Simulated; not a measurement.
# Li3BrO (Pm-3m): phonons and vibrational spectra, part 2 of 2

The cell of Li3BrO (Pm-3m) is at rest. What are its phonons? After the zone centre comes a 4×4×4 q mesh on a 8×8×8 k mesh.

DFT PBEsol, scalar-relativistic, plane waves, PAW; PAW set soft_1.

So far. Step 2 (Linear response at the zone centre): Before it was imposed, the acoustic sum rule was missed by 2.5e-4 eV/Å² and the charge sum rule by 5.1e-4 e. Small misses are needed for a sound result but don't prove that mesh and cutoff are converged. The lowest optical mode is real, 164 cm⁻¹.

## 3. Phonons on a q mesh

Stability and thermal properties need the whole zone. Linear response on a 4×4×4 q mesh gives force constants as far as a supercell of that size would, and the tensors from the zone-centre run are typed in so that the long-range dipole term is interpolated apart.

File input.yaml:

```yaml
crystal:
  lattice:
    - [3.9361081291, 0.0, 0.0]
    - [0.0, 3.9361081291, 0.0]
    - [0.0, 0.0, 3.9361081291]
  atoms:
    - { symbol: Li, position: [0.5, 0.0, 0.0] }
    - { symbol: Li, position: [0.0, 0.5, 0.0] }
    - { symbol: Li, position: [0.0, 0.0, 0.5] }
    - { symbol: Br, position: [0.5, 0.5, 0.5] }
    - { symbol: O, position: [0.0, 0.0, 0.0] }
kpoints:
  mp_grid: { grid: [8, 8, 8] }
hamiltonian:
  xc: pbesol
  pseudopotentials: { kind: paw, paw: { folder: soft_1 }, xc_functional: pbe }
scf:
  occupations: { method: fixed }
output:
  eigenvalues: true
phonons:
  method: dfpt
  qmesh: [4, 4, 4]
  temperatures: { t_max: 1000, t_step: 50 }
  qpath:
    path:
      - [[0.0, 0.0, 0.0], [0.0, 0.5, 0.0], [0.5, 0.5, 0.0], [0.0, 0.0, 0.0], [0.5, 0.5, 0.5], [0.0, 0.5, 0.0]]
      - [[0.5, 0.5, 0.5], [0.5, 0.5, 0.0]]
    npoints: 10
  non_analytic_term:
    high_frequency_dielectric_tensor: [[3.696, 0.0, 0.0], [0.0, 3.696, 0.0], [0.0, 0.0, 3.696]]
    born_effective_charges:
      - { species: Li, tensor: [[0.9797, 0.0, 0.0], [0.0, 1.2052, 0.0], [0.0, 0.0, 1.2052]] }
      - { species: Li, tensor: [[1.2052, 0.0, 0.0], [0.0, 0.9797, 0.0], [0.0, 0.0, 1.2052]] }
      - { species: Li, tensor: [[1.2052, 0.0, 0.0], [0.0, 1.2052, 0.0], [0.0, 0.0, 0.9797]] }
      - { species: Br, tensor: [[-1.2117, 0.0, 0.0], [0.0, -1.2117, 0.0], [0.0, 0.0, -1.2117]] }
      - { species: O, tensor: [[-2.1784, 0.0, 0.0], [0.0, -2.1784, 0.0], [0.0, 0.0, -2.1784]] }
    source: "zone-centre run at this cell"
```

On the command line:

```
$ dft run input.yaml --threads 4 --pin off --max-ram 10240MiB --backend cpu --events-out ev --progress --plain --runs-dir out
```

Numbers of over 12 decimals in the logs are rounded to 6 here.

The log of the run:

```text
[...]
Crystal: 5 atoms, lattice volume = 60.982 Å³
Basis set: ecut = 420 eV, 1213 PW (Γ), exchange–correlation on 54×54×54 points (8 copies of the dense FFT grid, shifted against one another)
Bands: 16, of which v1, the nominal top of the filled ones, is band 11 counted from 1 (10 counted from 0)
Symmetry: 48 space group operations
k-points: 35 of 512
[...]
SCF iter   1: F=—  HF=-3913.529249 eV  |F-HF|=—  |Δ(HF+E_count)|=         —  Δρ=5.45e-2  dr2=3.66e0  ethr=3.10e-3  ⟨swp⟩=4.0  Hψ=2349  notcnv=0  defer=85
[...]
SCF iter  10: F=-3912.389531 eV  HF=-3912.389531 eV  |F-HF|=4.55e-13  |Δ(HF+E_count)|=  1.27e-11  Δρ=1.34e-8  dr2=7.23e-14  ethr=1.00e-12  ⟨swp⟩=11.1  Hψ=3141  notcnv=0
SCF 1 converged in 10 iterations: F = -3912.389531 eV  dr2 = 7.23e-14
[...]
NSCF: frozen V_eff on 35 k-points
[...]
DFPT response loops at q = (0, 0, 0) (fractional): preconditioner auto → none (the input reference at scf.mixing.eps_inf says where Resta's filter doesn't serve); β = 0.50; Broyden in place of MSR1
[...]
SCF converged after 10 iterations
Free energy (F): -3912.389531 eV
[...]
Internal energy: -3912.389531 eV  (E = F + TS)
E sigma→0 (E₀):  -3912.389531 eV
Fermi energy:    3.843384 eV
[...]
--- Band table (eV; the first three rows and the last of 35) ---
  k-point 0: bands = [... 7 lower, 0.8212, 3.4263, 3.4263, 3.4263, 8.3767, 9.9302, 9.9302, 15.4563, ... 1 higher]
  k-point 1: bands = [... 7 lower, 0.9048, 3.2493, 3.3465, 3.3465, 8.6716, 9.8517, 10.3877, 14.0171, ... 1 higher]
  k-point 2: bands = [... 7 lower, 1.1403, 2.9550, 3.1152, 3.1152, 9.2224, 9.6746, 11.7209, 12.9142, ... 1 higher]
  k-point 34: bands = [... 7 lower, 0.0651, 2.9081, 2.9081, 2.9081, 11.8942, 11.8942, 11.8942, 13.2374, ... 1 higher]
--- Phonons (Γ-DFPT): 4 representative perturbations + reference (Σ response iterations 13) ---
  ASR residual: 1.480e-4 → 0.000e0 eV/Å²; symmetrization residual: 6.207e-7 eV/Å²
  ASR residual per site (eV/Å²): 1.48e-4 1.48e-4 1.48e-4 1.21e-5 1.32e-4
[...]
--- Phonons (arbitrary-q DFPT): 10 irreducible q on the 4×4×4 mesh ---
  q = [0.0000, 0.0000, 0.0000] (star 1, of the zone-centre solve; hermiticity 1.97e-7, symmetrization 2.48e-13): -0.00 -0.00 0.00 163.66 163.66 163.66 259.89 259.89 259.89 360.91 360.91 360.91 469.87 469.87 469.87
  q = [0.0000, 0.0000, 0.2500] (star 6, 9 solved perturbations in 1560 linear systems a pass and spin channel, the states on 200 of 512 k-point pairs; hermiticity 8.51e-8, symmetrization 1.45e-13): 71.29 71.29 93.59 171.83 171.83 230.53 268.87 268.87 273.40 359.59 359.59 447.24 467.69 467.69 566.23
[...]
q = [0.0000, 0.2500, -0.5000] (star 12, 15 solved perturbations on 200 of 512 k-point pairs; hermiticity 1.85e-7, symmetrization 1.44e-13): 95.58 96.57 108.24 205.93 211.95 223.80 269.80 285.86 337.23 348.37 358.61 405.55 463.64 511.57 518.39
[...]
sum rule: each row above includes the acoustic sum rule's correction from the zone centre's row sums; it moved no ω² by more than (2.41 cm⁻¹)²
  mesh force constants: q→R imaginary residual 1.34e-18; ASR residual 1.480e-4 → 0.000e0 eV/Å²; symmetrization residual 2.220e-15 eV/Å²
  interpolated dispersion: 63 rows × 15 modes
  density of states and harmonic sums: on the 16×16×16 q-mesh, interpolated from the force constants of a 4×4×4 supercell (with the dipole–dipole term of supplied tensors)
  largest difference from the sums on the solved wave vectors: F 1.21e-2 eV, S 1.61e-5 and C_V 3.93e-6 eV/K
  zero-point energy: 0.272163 eV/cell   skipped modes (ω ≤ 0): 3   left out of the sums: 4.88e-5 of the cell's modes: C_V's classical limit lies that fraction below 3 k_B per atom; for a crystal, a wire or a layer, F and S can be off by more, and a phonons.interpolated_qmesh denser along its periods is the remedy for the sampling
```

The job ended after 5.7 min (4 threads of Arm Neoverse V1, shared host; peak memory 1.3 GiB; 22 min of CPU time).

Numbers from this step:

| Quantity | Value |
| --- | --- |
| sum-rule residual before enforcement | 1.48e-4 eV/Å² |
| lowest frequency on the path | 0 cm⁻¹ |
| highest frequency on the path or at a solved wavevector | 580.2 cm⁻¹ |
| mean frequency | 292.7 cm⁻¹ |
| Debye temperature (second moment) | 602 K |
| logarithmic mean frequency | 253.1 cm⁻¹ |
| lowest mode on the q mesh (acoustic modes at Γ apart) | 71.29 cm⁻¹ |
| zero-point energy per atom | 54.43 meV |
| heat capacity at 300 K | 20.76 J/(mol atoms K) |
| vibrational entropy at 300 K | 22.39 J/(mol atoms K) |
| edges of the widest gap between branches, on path and mesh | 122, 163.7 cm⁻¹ |

Frequencies (cm⁻¹) solved at each irreducible wavevector; negative means imaginary. Frequencies by wavevector, by row:

| q in reciprocal lattice units | star | mode 1 | mode 2 | mode 3 | mode 4 | mode 13 | mode 14 | mode 15 |
| --- | --- | --- | --- | --- | --- | --- | --- | --- |
| 0 0 0 | 1 | 0 | 0 | 0 | 163.7 | 469.9 | 469.9 | 469.9 |
| 0 0 0.25 | 6 | 71.3 | 71.3 | 93.6 | 171.8 | 467.7 | 467.7 | 566.2 |
| 0 0 -0.5 | 3 | 97 | 97 | 122 | 181.3 | 465.6 | 465.6 | 546 |
| 0 0.25 0.25 | 12 | 73.9 | 86.1 | 110.5 | 190.1 | 465.6 | 476.4 | 549.7 |
| 0 0.25 -0.5 | 12 | 95.6 | 96.6 | 108.2 | 205.9 | 463.6 | 511.6 | 518.4 |
| 0 -0.5 -0.5 | 3 | 94 | 97.2 | 97.2 | 171.3 | 461.9 | 484.8 | 545 |
| 0.25 0.25 0.25 | 8 | 93 | 93 | 105.9 | 194 | 428.4 | 472.2 | 549.9 |
| 0.25 0.25 -0.5 | 12 | 95.2 | 107.3 | 108 | 197.7 | 428.5 | 462.2 | 554.6 |
| 0.25 -0.5 -0.5 | 6 | 106.9 | 108 | 108 | 167.8 | 414.9 | 420.1 | 572.1 |
| -0.5 -0.5 -0.5 | 1 | 117 | 117 | 117 | 164.1 | 374.7 | 374.7 | 579.8 |

Interpolated from a 4×4×4 q mesh, with the LO-TO term (at Γ the limit along the path; where Γ stands inside the path, tables give the limit on arrival). The phonon branches at the labelled points (cm⁻¹):

| point | branch 1 | branch 2 | branch 3 | branch 4 | branch 12 | branch 13 | branch 14 | branch 15 |
| --- | --- | --- | --- | --- | --- | --- | --- | --- |
| Γ | 0 | 0 | 0 | 164 | 441 | 470 | 470 | 580 |
| halfway | 71 | 71 | 94 | 172 | 447 | 468 | 468 | 566 |
| X | 97 | 97 | 122 | 181 | 457 | 466 | 466 | 546 |
| halfway | 96 | 97 | 108 | 206 | 406 | 464 | 512 | 518 |
| M | 94 | 97 | 97 | 171 | 377 | 462 | 485 | 545 |
| halfway | 74 | 86 | 110 | 190 | 429 | 466 | 476 | 550 |
| Γ | 0 | 0 | 0 | 164 | 441 | 470 | 470 | 580 |
| halfway | 93 | 93 | 106 | 194 | 428 | 428 | 472 | 550 |
| R | 117 | 117 | 117 | 164 | 375 | 375 | 375 | 580 |
| halfway | 95 | 107 | 108 | 198 | 395 | 428 | 462 | 555 |
| X | 97 | 97 | 122 | 181 | 457 | 466 | 466 | 546 |
| jump to R | 117 | 117 | 117 | 164 | 375 | 375 | 375 | 580 |
| halfway | 107 | 108 | 108 | 168 | 377 | 415 | 420 | 572 |
| M | 94 | 97 | 97 | 171 | 377 | 462 | 485 | 545 |

The phonon density of states has structure finer than the step of the table below, so its rows give means over 20 cm⁻¹, whole bins alone (the curve runs from 2.5 to 582 cm⁻¹). Peaks (cm⁻¹: height): 92.5: 0.0986, 107.5: 0.122, 192.5: 0.0671, 357.5: 0.207, 462.5: 0.0561, 542.5: 0.0284.

Tetrahedra on a 16×16×16 mesh, mean over bins of 5 cm-1. Interpolated from a 4×4×4 q mesh. Phonon density of states against wavenumber; means over each step:

wavenumber (cm⁻¹), phonon density of states (1/cm⁻¹/cell) and a bar:
```
       20      0.000 
       40      0.002 #
       60      0.007 ##
       80      0.028 #########
      100      0.090 ##############################
      120      0.023 ########
      140      0.000 
      160      0.005 ##
      180      0.040 #############
      200      0.052 #################
      220      0.028 #########
      240      0.032 ###########
      260      0.031 ##########
      280      0.025 #########
      300      0.028 #########
      320      0.029 ##########
      340      0.039 #############
      360      0.087 #############################
      380      0.013 ####
      400      0.019 ######
      420      0.021 #######
      440      0.027 #########
      460      0.038 #############
      480      0.022 #######
      500      0.012 ####
      520      0.004 #
      540      0.023 ########
      560      0.017 ######
```

The partial phonon density of states has structure finer than the step of the table below, so its rows give means over 20 cm⁻¹, whole bins alone (the curve runs from -10 to 607 cm⁻¹). Peaks (cm⁻¹: height): Br 106.4: 0.0905; Li 195.7: 0.0497, 234.5: 0.0309, 358.7: 0.0791, 463.5: 0.0361, 545.0: 0.0207; O 358.7: 0.0488.

Phonopy on the run's constants, 15x15x15 mesh, Gaussian sigma 4.4 cm-1. Interpolated from a 4×4×4 q mesh. Partial phonon density of states against wavenumber; means over each step; values in 1/cm⁻¹/cell:

| wavenumber (cm⁻¹) | Br | Li | O |
| --- | --- | --- | --- |
| 0 | 3.1e-5 | 7.9e-6 | 6.0e-6 |
| 20 | 4.0e-4 | 9.6e-5 | 7.2e-5 |
| 40 | 0.00171 | 3.4e-4 | 2.6e-4 |
| 60 | 0.00565 | 7.4e-4 | 5.9e-4 |
| 80 | 0.0264 | 0.00127 | 0.00116 |
| 100 | 0.0838 | 9.8e-4 | 0.00135 |
| 120 | 0.0247 | 1.7e-4 | 2.5e-4 |
| 140 | 1.8e-5 | 9.0e-7 | 2.3e-7 |
| 160 | 7.6e-4 | 0.00445 | 7.7e-4 |
| 180 | 0.00245 | 0.0312 | 0.00601 |
| 200 | 0.00183 | 0.0407 | 0.00776 |
| 220 | 6.0e-4 | 0.0229 | 0.00509 |
| 240 | 3.6e-4 | 0.0256 | 0.00610 |
| 260 | 2.0e-4 | 0.0239 | 0.00644 |
| 280 | 9.4e-5 | 0.0219 | 0.00434 |
| 300 | 7.6e-5 | 0.0225 | 0.00480 |
| 320 | 5.7e-5 | 0.0216 | 0.00726 |
| 340 | 8.3e-5 | 0.0270 | 0.0157 |
| 360 | 4.0e-4 | 0.0506 | 0.0322 |
| 380 | 1.2e-4 | 0.00621 | 0.00862 |
| 400 | 5.5e-5 | 0.0117 | 0.00671 |
| 420 | 2.7e-5 | 0.0157 | 0.00566 |
| 440 | 2.0e-5 | 0.0217 | 0.00551 |
| 460 | 2.6e-5 | 0.0301 | 0.00741 |
| 480 | 3.0e-5 | 0.0189 | 0.00352 |
| 500 | 2.0e-5 | 0.00947 | 0.00213 |
| 520 | 1.3e-5 | 0.00420 | 0.00111 |
| 540 | 5.0e-5 | 0.0176 | 0.00451 |
| 560 | 3.5e-5 | 0.0136 | 0.00367 |
| 580 | 8.0e-6 | 0.00488 | 0.00109 |

Harmonic thermodynamic functions per atom, from the density of states. Interpolated from a 4×4×4 q mesh. Thermodynamic functions, by row:

```csv
T (K),F_vib (meV/atom),S (J/mol-atom/K),C_V (J/mol-atom/K)
0,54.43,0,0
50,54.23,1.461,3.358
100,52.46,5.541,9.056
200,41.95,14.65,17.18
300,22.61,22.39,20.76
400,-3.94,28.62,22.4
500,-36.32,33.72,23.26
600,-73.55,38.01,23.75
700,-114.9,41.69,24.05
800,-159.8,44.92,24.25
900,-207.9,47.78,24.4
1000,-258.8,50.36,24.5
```

Harmonic mean-square displacement, third of the trace. Interpolated from a 4×4×4 q mesh. Mean square displacements, by row:

```csv
T (K),Li1 U_eq (Å²),Li2 U_eq (Å²),Li3 U_eq (Å²),Br4 U_eq (Å²),O5 U_eq (Å²)
0,0.00825,0.00825,0.00825,0.00219,0.00352
100,0.00915,0.00915,0.00915,0.00389,0.00412
300,0.01618,0.01618,0.01618,0.01036,0.00755
600,0.02961,0.02961,0.02961,0.02048,0.01391
```

Symmetry leaves 10 wavevectors to solve. The lowest mode among them, the acoustic zeros apart, lies at q = (0, 0, 0.25) and is real, 71.3 cm⁻¹.

## 4. Another isotope, element Br, natural mass 79.904 amu

An isotope changes the mass and not the force constants, so no new electronic calculation is needed; the shifts show which modes move this element.

The same force constants with the mass of Br changed from 79.904 to 80.916 u (phonopy, no LO-TO term). Both lists are sorted by frequency; levels can cross, so a row need not hold one and the same mode. Modes under 3 cm⁻¹ are left out. Isotope shifts, by row, the first 40 of 57 rows:

```csv
q,rank,natural mass (cm⁻¹),changed mass (cm⁻¹)
0 0 0,4,163.7,163.3
0 0 0,5,163.7,163.3
0 0 0,6,163.7,163.3
0 0 0,7,259.9,259.9
0 0 0,8,259.9,259.9
0 0 0,9,259.9,259.9
0 0 0,10,360.9,360.9
0 0 0,11,360.9,360.9
0 0 0,12,360.9,360.9
0 0 0,13,469.9,469.9
0 0 0,14,469.9,469.9
0 0 0,15,469.9,469.9
0 0 0.25,1,71.29,70.91
0 0 0.25,2,71.29,70.91
0 0 0.25,3,93.59,93.07
0 0 0.25,4,171.8,171.7
0 0 0.25,5,171.8,171.7
0 0 0.25,6,230.5,230.4
0 0 0.25,7,268.9,268.9
0 0 0.25,8,268.9,268.9
0 0 0.25,9,273.4,273.4
0 0 0.25,10,359.6,359.6
0 0 0.25,11,359.6,359.6
0 0 0.25,12,447.2,447.2
0 0 0.25,13,467.7,467.7
0 0 0.25,14,467.7,467.7
0 0 0.25,15,566.2,566.2
0 0 -0.5,1,96.97,96.36
0 0 -0.5,2,96.97,96.36
0 0 -0.5,3,122,121.2
0 0 -0.5,4,181.3,181.3
0 0 -0.5,5,181.3,181.3
0 0 -0.5,6,271.4,271.4
0 0 -0.5,7,277.9,277.9
0 0 -0.5,8,277.9,277.9
0 0 -0.5,9,286.1,286.1
0 0 -0.5,10,358,358
0 0 -0.5,11,358,358
0 0 -0.5,12,457.2,457.2
0 0 -0.5,13,465.6,465.6
```

A mode of this element alone would shift by -0.63 %. The highest zone-centre frequency without the field goes from 469.9 to 469.9 cm⁻¹ (+0.0 %). The product of the frequency ratios over all optical modes at Γ is 0.994; the product rule, (m/m′)^(3k/2) (M′/M)^(3/2) with k = 1 such atoms and M the mass of the cell, gives 0.994.

## 5. Isotope substitution, element Li, natural mass 6.94 amu

The same for Li, from 6.94 to 6.02 u.

A mode of this element alone would shift by +7.41 %. The highest zone-centre frequency without the field goes from 469.9 to 499.5 cm⁻¹ (+6.3 %). The product of the frequency ratios over all optical modes at Γ is 1.836; the product rule, (m/m′)^(3k/2) (M′/M)^(3/2) with k = 3 such atoms and M the mass of the cell, gives 1.836.

## 6. Isotope substitution, element O, natural mass 15.999 amu

The same for O, from 16.00 to 18.00 u.

A mode of this element alone would shift by -5.72 %. The highest zone-centre frequency without the field goes from 469.9 to 465.8 cm⁻¹ (-0.9 %). The product of the frequency ratios over all optical modes at Γ is 0.860; the product rule, (m/m′)^(3k/2) (M′/M)^(3/2) with k = 1 such atoms and M the mass of the cell, gives 0.860.

## 7. Summary of results

```
space group (within 0.01 Å)                             : Pm-3m
volume per atom                                         : 12.2 Å³
gap on the k-mesh                                       : 4.32 eV
highest optical mode at the zone centre (no LO-TO term) : 470 cm⁻¹
top of the zone-centre spectrum with the field          : 580 cm⁻¹
lowest optical zone-centre mode                         : 164 cm⁻¹
mean high-frequency dielectric constant                 : 3.70
mean static dielectric constant                         : 11.7
largest Born charge (third of the trace)                : -2.18 e
lowest mode on the q mesh (acoustic modes at Γ apart)   : 71.3 cm⁻¹
highest frequency on the path or at a solved wavevector : 580 cm⁻¹
zero-point energy per atom                              : 54.4 meV
heat capacity at 300 K                                  : 20.8 J/(mol atoms K)
vibrational entropy at 300 K                            : 22.4 J/(mol atoms K)
Debye temperature (second moment)                       : 602 K
imaginary modes on the 4×4×4 q mesh                     : none
```

In words: The structure is a minimum as far as tested: no mode is imaginary at the 10 irreducible wavevectors of the 4×4×4 mesh, and the softest away from the acoustic zeros lies at 71 cm⁻¹. Without the field, the optical modes at Γ span 164 to 470 cm⁻¹. The highest mode in this list at Γ, 469.9 cm⁻¹, is mostly motion of Li (83 % of the kinetic energy). With the macroscopic field of the longitudinal modes the top of the zone-centre spectrum lies at 580 cm⁻¹, against 470 cm⁻¹ without it. Lattice motion raises the mean dielectric constant from 3.696 to 11.73. The strongest infrared line is at 361 cm⁻¹. No mode is Raman active to first order. On the path and the mesh, the widest gap between branches runs from 122 to 164 cm⁻¹. The PAW files were made for PBE and serve the other functionals too. These are harmonic frequencies at zero temperature: anharmonic shifts, linewidths and thermal expansion are left out.

[Logs are printed without paths, hosts, clocks, repeated set-up lines and the standing remarks that a program may print on its own settings, such as how far it seeks lower states.]

[Hosts, paths, dates, database ids (printed as entryN), source tags and the programs' standing remarks are cut or masked in the printed files.]
